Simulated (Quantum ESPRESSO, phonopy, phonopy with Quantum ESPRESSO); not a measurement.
# Grüneisen parameters and expansion of ZrO2 (Fm-3m), part 8 of 8

Which modes of ZrO2 drive its thermal expansion?

Quantum ESPRESSO 7.5; DFT LDA, scalar-relativistic, plane waves, PseudoDojo norm-conserving pseudopotentials.

So far. Step 25 (Self-consistent run, V/V0 1.05): The run ends at a pressure of -11.97 GPa. Step 26 (Born charges and dielectric tensor): The Born charges sum to zero within 2.1e-4 e; the rest is removed before use. Acoustic frequencies in this log differ from zero by the error of the sum rule, which ph.x does not impose.

The database entry behind the starting cell differs from later determinations by our own check (about 0.5 % short), so it need not match the best structure at ambient conditions.

## (27) Forces on a displaced cell

One atom (for the harmonic constants) or a pair of atoms (for the cubic ones) is moved by a few hundredths of an ångström; the forces on all atoms give a column of force constants. The threshold is tight because the forces are small.

System of this step: ZrO2. It takes space group Imm2 (No. 44, orthorhombic). The conventional cell has a = 7.222 Å, b = 10.213 Å, c = 7.222 Å, α = 90.00°, β = 90.00°, γ = 90.00°. Nearest to Zr lie 8 O at 2.19 to 2.23 Å. Nearest to Zr lie 8 O at 2.21 Å. Zr has 8 O at 2.21 Å nearest. O has 4 Zr at 2.19 to 2.21 Å nearest. Farther neighbours and most contacts between anions are not listed.

disp-00001.in

```
&CONTROL
  calculation = 'scf'
  prefix      = 'x'
  outdir      = './tmp'
  pseudo_dir  = './pseudo'
  tprnfor     = .true.
  disk_io     = 'none'
/
&SYSTEM
  ibrav       = 0
  nat         = 24
  ntyp        = 2
  ecutwfc     = 84.0
  occupations = 'fixed'
  nbnd        = 98
/
&ELECTRONS
  conv_thr         = 1.0d-11
  mixing_beta      = 0.7
  electron_maxstep = 100
/
ATOMIC_SPECIES
 Zr     91.2240  Zr.upf
 O      15.9990  O.upf
CELL_PARAMETERS angstrom
     0.000000000    5.106543878    5.106543878
     5.106543878    0.000000000    5.106543878
     5.106543878    5.106543878    0.000000000
ATOMIC_POSITIONS crystal
 Zr     0.002769414   0.000000000   0.000000000
 Zr     0.500000000   0.000000000   0.000000000
 Zr     0.000000000   0.500000000   0.000000000
 Zr     0.500000000   0.500000000   0.000000000
 Zr     0.000000000   0.000000000   0.500000000
 Zr     0.500000000   0.000000000   0.500000000
 Zr     0.000000000   0.500000000   0.500000000
 Zr     0.500000000   0.500000000   0.500000000
 O      0.125000000   0.125000000   0.125000000
 O      0.625000000   0.125000000   0.125000000
 O      0.125000000   0.625000000   0.125000000
 O      0.625000000   0.625000000   0.125000000
 O      0.125000000   0.125000000   0.625000000
 O      0.625000000   0.125000000   0.625000000
 O      0.125000000   0.625000000   0.625000000
 O      0.625000000   0.625000000   0.625000000
 O      0.375000000   0.375000000   0.375000000
 O      0.875000000   0.375000000   0.375000000
 O      0.375000000   0.875000000   0.375000000
 O      0.875000000   0.875000000   0.375000000
 O      0.375000000   0.375000000   0.875000000
 O      0.875000000   0.375000000   0.875000000
 O      0.375000000   0.875000000   0.875000000
 O      0.875000000   0.875000000   0.875000000
K_POINTS automatic
 3 3 3 0 0 0
```

On the command line:

```sh
$ OMP_NUM_THREADS=1 mpirun -n 4 pw.x -nk 4 -in disp-00001.in > disp-00001.out
```

The log of the run:

```text
[banner, memory and clock lines left out]
Program PWSCF v.7.5

     Message from routine setup:
     using ibrav=0 with symmetry is DISCOURAGED, use correct ibrav instead

     G-vector sticks info

     bravais-lattice index     =            0
     lattice parameter (alat)  =      13.6471  a.u.
     unit-cell volume          =    1797.2471 (a.u.)^3
     number of atoms/cell      =           24
     number of atomic types    =            2
     number of electrons       =       192.00
[...]
atom    1 type  1   force =     0.00000000   -0.00679986   -0.00679986
     atom    2 type  1   force =    -0.00000000    0.00472628    0.00472628
     atom    3 type  1   force =     0.00231791   -0.00236981    0.00240775
[...]
atom   23 type  2   force =     0.00066468    0.00020573    0.00020573
     atom   24 type  2   force =    -0.00080105    0.00003952    0.00003952

     Total force =     0.014692     Total SCF correction =     0.000003
     Message from routine punch:
     Nothing written, as per user request (disk_io='none')
[key lines of the parts left out:]
!    total energy              =   -1342.84751254 Ry
convergence has been achieved in  20 iterations
```

Elapsed: 5.8 min, on 4 MPI ranks of Arm Neoverse V1, shared host; 23 min of CPU time.

## (28) Phonons, V/V0 1.05

This step: DFT LDA, scalar-relativistic, plane waves, PseudoDojo norm-conserving pseudopotentials (phonopy with Quantum ESPRESSO 4.10.0 / 7.5).

Elapsed: 7.9 min, on 8 threads.

Phonopy, LO-TO term from ph.x's tensors. The phonon branches at the labelled points (cm⁻¹):

| point | branch 1 | branch 2 | branch 3 | branch 4 | branch 5 | branch 6 | branch 7 | branch 8 | branch 9 |
| --- | --- | --- | --- | --- | --- | --- | --- | --- | --- |
| Γ | 0 | 0 | 0 | 208 | 208 | 541 | 541 | 541 | 628 |
| halfway | 82 | 82 | 247 | 251 | 251 | 360 | 539 | 539 | 642 |
| X | -224 | 109 | 109 | 277 | 277 | 340 | 525 | 525 | 654 |
| halfway | -197 | 111 | 132 | 282 | 285 | 333 | 521 | 530 | 646 |
| U | -100 | 114 | 176 | 271 | 310 | 336 | 508 | 542 | 624 |
| jump to K | -99 | 114 | 176 | 271 | 310 | 336 | 508 | 542 | 624 |
| halfway | 114 | 115 | 200 | 238 | 373 | 453 | 461 | 554 | 597 |
| Γ | 0 | 0 | 0 | 208 | 208 | 541 | 541 | 541 | 628 |
| halfway | 96 | 96 | 166 | 302 | 302 | 505 | 505 | 512 | 597 |
| L | 104 | 104 | 227 | 369 | 369 | 478 | 478 | 491 | 558 |
| halfway | 109 | 183 | 222 | 270 | 286 | 420 | 465 | 573 | 578 |
| W | 108 | 134 | 149 | 238 | 238 | 437 | 437 | 593 | 596 |
| halfway | -168 | 109 | 156 | 248 | 299 | 348 | 503 | 547 | 637 |
| X | -224 | 109 | 109 | 277 | 277 | 340 | 525 | 525 | 654 |

The phonon branches as a text plot (rows in cm⁻¹):

```
    636 |******************        ********                 *****
    599 |                  ********        ****        *****
    562 |                  ********            ********     **
    526 |******************        **********     ***         ***
    489 |  **              *     **         **********      **
    453 |    *              **  *                 **  ******
    416 |                     **                    *****  *
    380 |                   **  *               ****        *
    343 |     **   *********                 ***  ****       ****
    306 |         *     ***      **         *        *       ***
    270 |       ***********        **      *          **   ** ***
    233 |  *******         ***********  ***     ************ *
    196 |**  *             ***  *    ***     ***      ***  **
    160 |               ***   ** **         *        *  ***  *
    123 |  **      **************  **      *      ***************
     87 | *  ******              ****    ***********       *
     50 |  **     *                ***  *
     13 |**                           **
    -23 |
    -60 |                                                   *
    -96 |                 *
   -133 |                *
   -170 |               *                                    *
   -206 |          *****                                      ***
         Γ           X  U|K            Γ         L        W     X
```

The lowest frequency on the path is -224 cm⁻¹, so the cell is unstable here and gives no valid free energy. The highest zone-centre mode (no LO–TO term) moved by -7.2 % for a volume change of +5.0 %.

The time given is that of the 2 pw.x runs on displaced cells behind this step.

## (29) How the modes move with volume

This step: DFT LDA, scalar-relativistic, plane waves, PseudoDojo norm-conserving pseudopotentials (phonopy 4.10.0).

Volume series, by row:

| V/V0 | V (Å³/atom) | pressure (GPa) | E - E0 (meV/atom) | gap (eV) | zero-point energy (meV/atom) | lowest on the path (cm⁻¹) | highest at Gamma without the LO-TO term (cm⁻¹) |
| --- | --- | --- | --- | --- | --- | --- | --- |
| 0.97 | 10.25 | 8.788 | 8.543 | 3.437 | - | -161.6 | 610.3 |
| 0.985 | 10.41 | 4.211 | 2.097 | 3.397 | - | -177.1 | 596.5 |
| 1 | 10.57 | -0.02 | 0 | 3.358 | - | -190.4 | 583 |
| 1.015 | 10.73 | -3.935 | 1.934 | 3.319 | - | -202 | 569.9 |
| 1.03 | 10.89 | -7.557 | 7.596 | 3.28 | - | -212.4 | 557.1 |
| 1.05 | 11.1 | -11.97 | 20.46 | 3.228 | - | -224.4 | 540.7 |

Optical frequency at Gamma without the LO-TO term against V/V0:

| V/V0 | mode 4 (cm⁻¹) | mode 7 (cm⁻¹) |
| --- | --- | --- |
| 0.9700 | 299 | 610 |
| 0.9850 | 282 | 596 |
| 1.0000 | 265 | 583 |
| 1.0150 | 249 | 570 |
| 1.0300 | 232 | 557 |
| 1.0500 | 208 | 541 |

## (30) Results

```json
{
 "lowest frequency over the volumes": "-224 cm⁻¹"
}
```

**Reading.** Imaginary modes appear at V/V0 = 0.97, 0.985, 1, 1.015, 1.03 and 1.05, so too few stable volumes remain for a free-energy fit. Mode Grüneisen parameters diverge near a vanishing branch and are not given. The starting cell comes from a crystallographic database, so the instability may belong to the level of theory or to the 0 K harmonic picture and not to the crystal. The supercell is small, so only a few wavevectors are exact. The supercell is small: only its own wavevectors are exact, and branches between them are interpolated and can be misplaced.

[Logs are printed without paths, hosts, clocks, repeated set-up lines and the standing remarks that a program may print on its own settings, such as how far it seeks lower states.]

[Hosts, paths, dates, database ids (printed as entryN), source tags and the programs' standing remarks are cut or masked in the printed files.]

[A step with changed settings may run another functional than the one named; its input shows which.]

[Of the runs on displaced cells, only some may be shown.]
